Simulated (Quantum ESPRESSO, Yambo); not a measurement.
Two runs on RbCl (Pm-3m).

```xyz
2
Lattice="3.9360 0.0000 0.0000 0.0000 3.9360 0.0000 0.0000 0.0000 3.9360" Properties=species:S:1:pos:R:3 pbc="T T T"
Rb    0.0000    0.0000    0.0000
Cl    1.9680    1.9680    1.9680
```

The cell and positions are those that the Materials Project relaxed with its own functionals (PBE, PBE+U or r2SCAN), kept fixed. This is not the form that RbCl usually takes at ambient conditions.

The first (Yambo, G0W0 on LDA, norm-conserving files, 4×4×4 mesh, 97 bands, screening to 122.5 eV, Godby-Needs plasmon pole) moved the gap on the mesh from 4.52 eV to 7.54 eV.

Question: What gap does the second give (Yambo, evGW on LDA, norm-conserving files, 4×4×4 mesh, 97 bands, screening to 122.5 eV, Godby-Needs plasmon pole, carried to self-consistency)?

8.63 eV, that is +1.09 eV from the first. Updating W too weakens the screening and widens the gap further.

The 4×4×4 mesh is coarse for this cell, which bears on the long-range parts of exchange and screening.

The many-body steps are scalar-relativistic: spin-orbit coupling is not in them.

Measured cost of this study's runs, whether or not they are used above (LDA, RbCl, 2 atoms, cutoff 48 Ry), all on 4 MPI ranks of Arm Neoverse V1, shared host:

| program | run | k-mesh | bands | runs | wall time |
| --- | --- | --- | --- | --- | --- |
| Quantum ESPRESSO's pw.x | SCF | 6×6×6 | – | 1 | 3.1 s |
| Quantum ESPRESSO's pw.x | states at fixed density | 4×4×4 | 97 | 1 | 6 s |

Each time is that of one step. Some steps read the files of earlier runs, which need not all be listed here.

[Paths, hosts, dates, memory and timing lines, banners, echoed tables and standing remarks are left out of the program output.]

[Logs are printed without paths, hosts, clocks, repeated set-up lines and the standing remarks that a program may print on its own settings, such as how far it seeks lower states.]

[Runs of the session that timed out or met a known fault of the program may be left out.]

[Hosts, paths, dates, database ids (printed as entryN), source tags and the programs' standing remarks are cut or masked in the printed files.]

[This study's Quantum ESPRESSO runs used version 7.5.]
